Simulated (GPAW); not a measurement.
# Bands by layer and vacuum level of monolayer H-WTe2, part 2 of 4

Wanted: the bands by layer, the work function or ionisation potential, and valence spectra of monolayer H-WTe2. Spin–orbit coupling is left out of the bands unless a step names it.

GPAW 26.7.0; DFT, LDA, PAW datasets of GPAW, plane waves, scalar-relativistic.

So far, gap on the k-mesh (eV): step 2 (the crystal that the slab is cut from) 0.963.

## 3. Relaxing the atoms

System of this step: Te2W. The cell holds 3 atoms: 2 Te and 1 W. Cell: a = 3.562 Å, b = 3.562 Å, c = 18.591 Å, α = 90.0°, β = 90.0°, γ = 120.0°. It derives from Te2W. How the cell was made: sheets cut from a layered crystal; 1 sheet. Regions: L1, 1 atom (1 Te); L2, 1 atom (1 W); L3, 1 atom (1 Te). Vacuum lies along c.

The cut or typed positions aren't at rest, and spectra shift with geometry, so the relaxation comes first.

run.py

```python
import json
import numpy as np
from ase import Atoms
from ase.parallel import paropen
from gpaw import GPAW, PW, FermiDirac, Mixer, MixerDif, setup_paths
from ase.constraints import FixAtoms
from ase.optimize import BFGS

atoms = Atoms(['Te', 'W', 'Te'],
              cell=[[3.561896, 0.0, 0.0], [-1.780948, 3.084693, 0.0], [0.0, 0.0, 18.59107]],
              scaled_positions=[[0.333333, 0.666667, 0.59658], [0.0, 0.0, 0.500049], [0.333333, 0.666667, 0.40342]],
              pbc=(True, True, True))
params = dict(mode=PW(420),
              xc='LDA',
              kpts={'size': (6, 6, 1), 'gamma': True},
              occupations=FermiDirac(0.02),
              nbands=-8,
              maxiter=200,
              txt='gs.txt',
              mixer=Mixer(0.05, 8, 80))
atoms.calc = calc = GPAW(**params)
opt = BFGS(atoms, trajectory='relax.traj', logfile='relax.log')
done = opt.run(fmax=0.03, steps=45)
atoms.get_potential_energy()
ef = calc.get_fermi_level()
nk, ns = len(calc.get_ibz_k_points()), calc.get_number_of_spins()
out = dict(free=atoms.get_potential_energy(force_consistent=True), ef=ef, nel=calc.get_number_of_electrons(), cell=atoms.cell[:], frac=atoms.get_scaled_positions(wrap=False),
           eig=[[calc.get_eigenvalues(k, s) for k in range(nk)] for s in range(ns)], forces=atoms.get_forces(apply_constraint=False), done=bool(done))
out['v'] = calc.get_electrostatic_potential().mean(axis=(0, 1))
with paropen('out.json', 'w') as f:
    json.dump(out, f, default=lambda a: a.tolist())
```

Launch:

```sh
> OMP_NUM_THREADS=1 mpirun -n 4 gpaw python run.py > run.log
```

Numbers of over 12 decimals in the logs are rounded to 6 here.

Output:

```text
__  _  _
 | _ |_)|_||  |
 |__||  | ||/\| - 26.7.0

units:  Angstrom and eV
cores:  4
OpenMP: True

Versions:

Paths:

Git-hashes:

OMP_NUM_THREADS: 1

Environment variables:
  GPAW_CPUPY:          False
  GPAW_DEBUG:          False
  GPAW_MPI_BACKEND:    cgpaw
  GPAW_MPI_OPTIONS:    None
  GPAW_NO_C_EXTENSION: False
  GPAW_NO_GPU_MPI:     False
  GPAW_TRACE:          False
  GPAW_USE_GPUS:       False

Input parameters:
  mode=PW(ecut=420.0),
  kpts=MonkhorstPack(size=(6, 6, 1), gamma=True),
  maxiter=200,
  mixer=Pulay(name='pulay', nmaxold=8, beta=0.05, weight=80, sigma=0.015, g_ss=None),
  nbands=-8,
  occupations=Occupations(name='fermi-dirac', width=0.02, fixmagmom=False),
  xc=XC(name='LDA')

Diagonalizing LCAO Hamiltonian
Converting LCAO to pw mode

         Te

       W
         Te

Atoms  # Å, Bohr magnetons
|   | symbol |         x |        y |         z |    initial magnetic moments |
|---|--------|-----------|----------|-----------|-----------------------------|
| 0 |     Te | -0.000002 | 2.056463 | 11.091061 | ( 0.0000,  0.0000,  0.0000) |
| 1 |      W |  0.000000 | 0.000000 |  9.296446 | ( 0.0000,  0.0000,  0.0000) |
| 2 |     Te | -0.000002 | 2.056463 |  7.500009 | ( 0.0000,  0.0000,  0.0000) |

Unit cell  # Å
| periodic |         x |        y |         z |   lengths |     angles |
|----------|-----------|----------|-----------|-----------|------------|
|      yes |  3.561896 | 0.000000 |  0.000000 |  3.561896 |  90.000000 |
|      yes | -1.780948 | 3.084693 |  0.000000 |  3.561897 |  90.000000 |
|      yes |  0.000000 | 0.000000 | 18.591070 | 18.591070 | 119.999995 |

Number of symmetries: 1
Symmetry operations  # r_c * U_cc + t_c -> r_c
|   | kind |            matrix            |
|---|------|------------------------------|
| 0 |  E   |  1, 0, 0,  0, 1, 0,  0, 0, 1 |

BZ-sampling:
  Number of BZ points: 36
  Number of IBZ points: 20

  Monkhorst-Pack size: [6, 6, 1]
  Monkhorst-Pack shift: [0.083333, 0.083333, 0.0]

K-points  # in reciprocal-cell coordinates
|     |                                coordinates |     weight |
|-----|--------------------------------------------|------------|
|   0 | (  0.00000000,   0.00000000,   0.00000000) | 0.02777778 |
|   1 | (  0.00000000,   0.16666667,   0.00000000) | 0.05555556 |
|   2 | (  0.00000000,   0.33333333,   0.00000000) | 0.05555556 |
|   3 | (  0.00000000,   0.50000000,   0.00000000) | 0.02777778 |
|   4 | (  0.16666667,  -0.33333333,   0.00000000) | 0.05555556 |
|   5 | (  0.16666667,  -0.16666667,   0.00000000) | 0.05555556 |
|   6 | (  0.16666667,   0.00000000,   0.00000000) | 0.05555556 |
|   7 | (  0.16666667,   0.16666667,   0.00000000) | 0.05555556 |
|   8 | (  0.16666667,   0.33333333,   0.00000000) | 0.05555556 |
|   9 | (  0.16666667,   0.50000000,   0.00000000) | 0.05555556 |
| ... |                                            |            |
|  19 | (  0.50000000,   0.50000000,   0.00000000) | 0.02777778 |

Plane wave coefficients: 4050
Cutoff: 420.0 eV

Spin-components: 1 (collinear spins)
Bands:           21
Projectors:      16
Spin-degeneracy: 2
Datatype:        complex128

  Storage: CPU
  Wave functions: 26_591_040 bytes (6_647_760 per core)
  Projectors: 29_123_520 bytes (7_280_880 per core)

Parallelization:
  kpt:    4
  domain: 1
  band:   1

Density:
  Valence electrons: 26.0
  Components: 1
  Grid points: [18 18 90]
  Charge: 0.0  # |e|

Potential:
  Grid points: [18 18 90]

species:
  Te:
    name:    Tellurium
    Z:       52.0
    valence: 6
    core:    46
    charge:  0.0  # [|e|]
    file:    Te.LDA.gz
    compensation charges:
      type: gauss
      rc: 0.36  # [Å]
      lmax: 2
    cutoffs:
      filter: 2.09  # [Å]
      core: 3.17  # [Å]
    projectors
    | kind |    occ | energy [eV] | rcut [Å] |
    |------|--------|-------------|----------|
    |   5s |  2.000 |     -15.337 |    1.180 |
    |   5p |  4.000 |      -6.113 |    1.196 |
    |    s |        |      11.875 |    1.180 |
    |    p |        |      21.098 |    1.196 |
    |    d |        |       0.000 |    1.238 |

    Using partial waves for Te as LCAO basis

  W:
    name:    Tungsten
    Z:       74.0
    valence: 14
    core:    60
    charge:  0.0  # [|e|]
    file:    W.LDA.gz
    compensation charges:
      type: gauss
      rc: 0.40  # [Å]
      lmax: 2
    cutoffs:
      filter: 2.36  # [Å]
      core: 3.02  # [Å]
    projectors
    | kind |    occ | energy [eV] | rcut [Å] |
    |------|--------|-------------|----------|
    |   5s |  2.000 |     -79.053 |    1.344 |
    |   6s |  2.000 |      -5.886 |    1.344 |
    |   5p |  6.000 |     -43.417 |    1.355 |
    |   6p |  0.000 |      -1.469 |    1.355 |
    |   5d |  4.000 |      -4.693 |    1.228 |
    |    d |        |      22.518 |    1.228 |

    Using partial waves for W as LCAO basis

Reference energy: -807791.098500  # eV

eigensolver:
  PPCG
  Converge bands: occupied
  niter=2

density mixing:
  Pulay-Mixer
  Linear mixing parameters: 0.05
  Old densities: 8
  Fourier metric: weight=80, sigma=0.015

occupation numbers:
  Fermi-Dirac:
    width: 0.0200  # eV

poisson solver:
  ecut: 3360.0  # eV

xc functional:
  name: None

Initialization done in: 0.756 s

convergence criteria:
- Maximum [total energy] change in last 3 cyles: 0.0005 eV / valence electron
- Maximum integral of absolute [dens]ity change: 0.0001 electrons / valence electron
- Maximum integral of absolute [eigenst]ate change: 4e-08 eV^2 / valence electron
maximum number of iterations: 200

SCF iterations
|iter     |     time |      energy | eigst |  dens |
|---------|----------|-------------|-------|-------|
|iter:   1|       0s |  -20.972798 | -0.06 |       |
|iter:   2|       0s |  -20.886429 | -1.67 | -1.19 |
|iter:   3|       1s |  -20.751323 | -2.33 | -1.23 |
|iter:   4|       2s |  -20.663821 | -2.24 | -1.34 |
|iter:   5|       2s |  -20.659346 | -3.04 | -1.66 |
|iter:   6|       3s |  -20.654423c| -3.18 | -1.83 |
|iter:   7|       4s |  -20.654831c| -3.73 | -2.44 |
|iter:   8|       4s |  -20.654321c| -4.23 | -2.59 |
|iter:   9|       5s |  -20.654367c| -4.79 | -2.82 |
|iter:  10|       5s |  -20.654305c| -4.96 | -3.14 |
|iter:  11|       6s |  -20.654303c| -5.74 | -3.55 |
|iter:  12|       7s |  -20.654303c| -6.19 | -3.96 |
|iter:  13|       7s |  -20.654303c| -6.60 | -4.32c|
|iter:  14|       8s |  -20.654303c| -7.04 | -4.66c|
|iter:  15|       8s |  -20.654303c| -7.43c| -5.03c|

Converged in 15 steps
SCF loop duration: 9.102 s (0.607 s/step)
Energy contributions relative to reference atoms: (reference = -807791.098500)

Energy contributions:
[...]
|---------|----------|-------------|-------|-------|
|iter:   1|       9s |  -20.663786c| -3.67 |       |
|iter:   2|      10s |  -20.663105c| -5.28 | -2.66 |
|iter:   3|      10s |  -20.662304c| -4.84 | -2.79 |
|iter:   4|      11s |  -20.661726c| -4.50 | -2.89 |
|iter:   5|      12s |  -20.661719c| -6.31 | -3.33 |
|iter:   6|      12s |  -20.661680c| -6.20 | -3.43 |
|iter:   7|      13s |  -20.661658c| -5.81 | -3.37 |
|iter:   8|      13s |  -20.661659c| -6.71 | -3.84 |
|iter:   9|      14s |  -20.661657c| -6.87 | -3.87 |
|iter:  10|      14s |  -20.661657c| -7.65c| -4.50c|

Converged in 10 steps
SCF loop duration: 5.699 s (0.570 s/step)
Energy contributions relative to reference atoms: (reference = -807791.098500)

Energy contributions:
  Kinetic:          17.664459
  Coulomb:         -18.087654
  Zero:              0.048564
  External:          0.000000
  Xc:              -20.287026
  Entropy:          -0.000000
  Spinorbit:         0.000000
  ----------------------------
  Free energy:     -20.661657
  Extrapolated:    -20.661657

dipole moment: (14.117742, -8.151060, -0.000894)  # |e|*Ang

Fermi level: 0.336
Eigenvalues  # (at kpt = [0.000, 0.000, 0.000])
| band index |      eig [eV] | occ [0-2] |
|------------|---------------|-----------|
[...]
|        ... |               |           |
[...]
Gap: 0.996 eV
Transition (v -> c):
  (s=0, k=14, n=12, [0.33, 0.33, 0.00]) -> (s=0, k=14, n=13, [0.33, 0.33, 0.00])
No difference between direct/indirect transitions

Forces  # eV/Ang
|        x |        y |        z |
|----------|----------|----------|
|  0.00001 | -0.00001 | -0.42471 |  # Te   0
| -0.00002 |  0.00001 | -0.01098 |  # W    1
|  0.00001 | -0.00001 |  0.43546 |  # Te   2

Force computation time: 0.056  # s

         Te

       W
         Te

Atoms  # Å, Bohr magnetons
|   | symbol |         x |        y |         z |    initial magnetic moments |
|---|--------|-----------|----------|-----------|-----------------------------|
| 0 |     Te | -0.000001 | 2.056463 | 11.052689 | ( 0.0000,  0.0000,  0.0000) |
| 1 |      W | -0.000002 | 0.000001 |  9.295364 | ( 0.0000,  0.0000,  0.0000) |
| 2 |     Te | -0.000001 | 2.056463 |  7.539448 | ( 0.0000,  0.0000,  0.0000) |

Unit cell  # Å
| periodic |         x |        y |         z |   lengths |     angles |
|----------|-----------|----------|-----------|-----------|------------|
|      yes |  3.561896 | 0.000000 |  0.000000 |  3.561896 |  90.000000 |
|      yes | -1.780948 | 3.084693 |  0.000000 |  3.561897 |  90.000000 |
|      yes |  0.000000 | 0.000000 | 18.591070 | 18.591070 | 119.999995 |

Initialization done in: 0.110 s

convergence criteria:
- Maximum [total energy] change in last 3 cyles: 0.0005 eV / valence electron
- Maximum integral of absolute [dens]ity change: 0.0001 electrons / valence electron
- Maximum integral of absolute [eigenst]ate change: 4e-08 eV^2 / valence electron
maximum number of iterations: 200

SCF iterations
|iter     |     time |      energy | eigst |  dens |
|---------|----------|-------------|-------|-------|
|iter:   1|      15s |  -20.707864 | -2.45 |       |
|iter:   2|      16s |  -20.697345 | -4.09 | -2.06 |
|iter:   3|      16s |  -20.684102 | -3.59 | -2.18 |
|iter:   4|      17s |  -20.674895 | -3.24 | -2.28 |
|iter:   5|      17s |  -20.674897c| -5.25 | -2.66 |
[...]
|iter:  11|      21s |  -20.673838c| -6.76 | -3.53 |
|iter:  12|      22s |  -20.673837c| -7.02 | -3.90 |
|iter:  13|      22s |  -20.673837c| -7.89c| -4.21c|

Converged in 13 steps
SCF loop duration: 7.863 s (0.605 s/step)
Energy contributions relative to reference atoms: (reference = -807791.098500)

Energy contributions:
  Kinetic:          23.154483
  Coulomb:         -22.787146
  Zero:              0.039806
  External:          0.000000
  Xc:              -21.080979
  Entropy:          -0.000000
  Spinorbit:         0.000000
  ----------------------------
  Free energy:     -20.673837
  Extrapolated:    -20.673837

dipole moment: (14.135931, -8.161443, -0.000085)  # |e|*Ang

Fermi level: 0.222
Eigenvalues  # (at kpt = [0.000, 0.000, 0.000])
| band index |      eig [eV] | occ [0-2] |
|------------|---------------|-----------|
[...]
|        ... |               |           |
[...]
Gap: 0.942 eV
Transition (v -> c):
  (s=0, k=14, n=12, [0.33, 0.33, 0.00]) -> (s=0, k=14, n=13, [0.33, 0.33, 0.00])
No difference between direct/indirect transitions

Forces  # eV/Ang
|        x |        y |        z |
|----------|----------|----------|
| -0.00001 |  0.00000 |  0.03492 |  # Te   0
|  0.00001 | -0.00001 |  0.01674 |  # W    1
| -0.00000 |  0.00000 | -0.05111 |  # Te   2

Force computation time: 0.058  # s

         Te

       W
         Te

Atoms  # Å, Bohr magnetons
|   | symbol |         x |        y |         z |    initial magnetic moments |
|---|--------|-----------|----------|-----------|-----------------------------|
| 0 |     Te | -0.000001 | 2.056463 | 11.055407 | ( 0.0000,  0.0000,  0.0000) |
| 1 |      W | -0.000001 | 0.000001 |  9.295639 | ( 0.0000,  0.0000,  0.0000) |
| 2 |     Te | -0.000001 | 2.056463 |  7.536463 | ( 0.0000,  0.0000,  0.0000) |

Unit cell  # Å
| periodic |         x |        y |         z |   lengths |     angles |
|----------|-----------|----------|-----------|-----------|------------|
|      yes |  3.561896 | 0.000000 |  0.000000 |  3.561896 |  90.000000 |
|      yes | -1.780948 | 3.084693 |  0.000000 |  3.561897 |  90.000000 |
|      yes |  0.000000 | 0.000000 | 18.591070 | 18.591070 | 119.999995 |

Initialization done in: 0.111 s

convergence criteria:
- Maximum [total energy] change in last 3 cyles: 0.0005 eV / valence electron
- Maximum integral of absolute [dens]ity change: 0.0001 electrons / valence electron
- Maximum integral of absolute [eigenst]ate change: 4e-08 eV^2 / valence electron
maximum number of iterations: 200

SCF iterations
|iter     |     time |      energy | eigst |  dens |
|---------|----------|-------------|-------|-------|
|iter:   1|      23s |  -20.674240c| -4.51 |       |
|iter:   2|      24s |  -20.674154c| -6.12 | -3.11 |
|iter:   3|      24s |  -20.674046c| -5.72 | -3.22 |
|iter:   4|      25s |  -20.673970c| -5.46 | -3.32 |
|iter:   5|      25s |  -20.673967c| -7.08 | -3.85 |
|iter:   6|      26s |  -20.673963c| -6.64 | -3.91 |
|iter:   7|      27s |  -20.673959c| -6.56 | -3.79 |
|iter:   8|      27s |  -20.673959c| -7.63c| -4.30c|

Converged in 8 steps
SCF loop duration: 4.488 s (0.561 s/step)
Energy contributions relative to reference atoms: (reference = -807791.098500)

Energy contributions:
  Kinetic:          22.677637
  Coulomb:         -22.382180
  Zero:              0.040165
  External:          0.000000
  Xc:              -21.009581
  Entropy:          -0.000000
  Spinorbit:         0.000000
  ----------------------------
  Free energy:     -20.673959
  Extrapolated:    -20.673959

dipole moment: (14.134327, -8.160318, 0.000727)  # |e|*Ang

Fermi level: 0.182
Eigenvalues  # (at kpt = [0.000, 0.000, 0.000])
| band index |      eig [eV] | occ [0-2] |
|------------|---------------|-----------|
[...]
|        ... |               |           |
[...]
|         13 |         2.827 |     0.000 |
|         14 |         2.827 |     0.000 |
|         15 |         3.167 |     0.000 |
|         16 |         3.167 |     0.000 |
|         17 |         3.882 |     0.000 |
|         18 |         4.470 |     0.000 |
|         19 |         4.944 |     0.000 |
|         20 |         5.636 |     0.000 |

Gap: 0.947 eV
Transition (v -> c):
  (s=0, k=14, n=12, [0.33, 0.33, 0.00]) -> (s=0, k=14, n=13, [0.33, 0.33, 0.00])
No difference between direct/indirect transitions

Forces  # eV/Ang
|        x |        y |        z |
|----------|----------|----------|
| -0.00000 |  0.00000 |  0.00419 |  # Te   0
|  0.00001 | -0.00000 |  0.00715 |  # W    1
| -0.00000 |  0.00000 | -0.01097 |  # Te   2

Force computation time: 0.056  # s
```

Run time: 30 s. Hardware: 4 MPI ranks of Arm Neoverse V2, shared host.

Relaxation path:

```tsv
step	energy less that of the first step (eV)	largest force (eV/Å)
1	0.0000	0.5452
2	-0.0074	0.4355
3	-0.0195	0.0511
4	-0.0197	0.0110
```

The atoms that moved most (Å):

```tsv
atom	dx	dy	dz	length
Te3	0.000	0.000	0.036	0.036
Te1	0.000	0.000	-0.036	0.036
```

The relaxed structure:

```xyz
3
Lattice="3.5619 0.0000 0.0000 -1.7809 3.0847 0.0000 0.0000 0.0000 18.5911" Properties=species:S:1:pos:R:3
Te    0.0000    2.0565   11.0554
W     0.0000    0.0000    9.2956
Te    0.0000    2.0565    7.5365
```

A gap read on the k-mesh alone can miss the band edges.

Numbers from this step:

```yaml
free_energy: -20.67 eV
fermi_energy: 0.1821 eV
gap_on_the_k_mesh: 0.9467 eV
ionisation_potential_upper_face: 5.098 eV
upper_vacuum_level_less_the_lowest_empty_level_kohn_sham_affinity: 4.151 eV
ionisation_potential_lower_face: 5.098 eV
```

The relaxation ends 6.6 meV an atom lower, with a reported largest force of 0.011 eV/Å.

(Part 2 of 4 ends here.)

[Logs are printed without paths, hosts, clocks, repeated set-up lines and the standing remarks that a program may print on its own settings, such as how far it seeks lower states.]

[Hosts, paths, dates, database ids (printed as entryN), source tags and the programs' standing remarks are cut or masked in the printed files.]

[Maps of the electrostatic potential energy from the unnamed code leave out the sawtooth potential of an applied field or a dipole correction, so their vacuum need not be flat; work functions include it.]
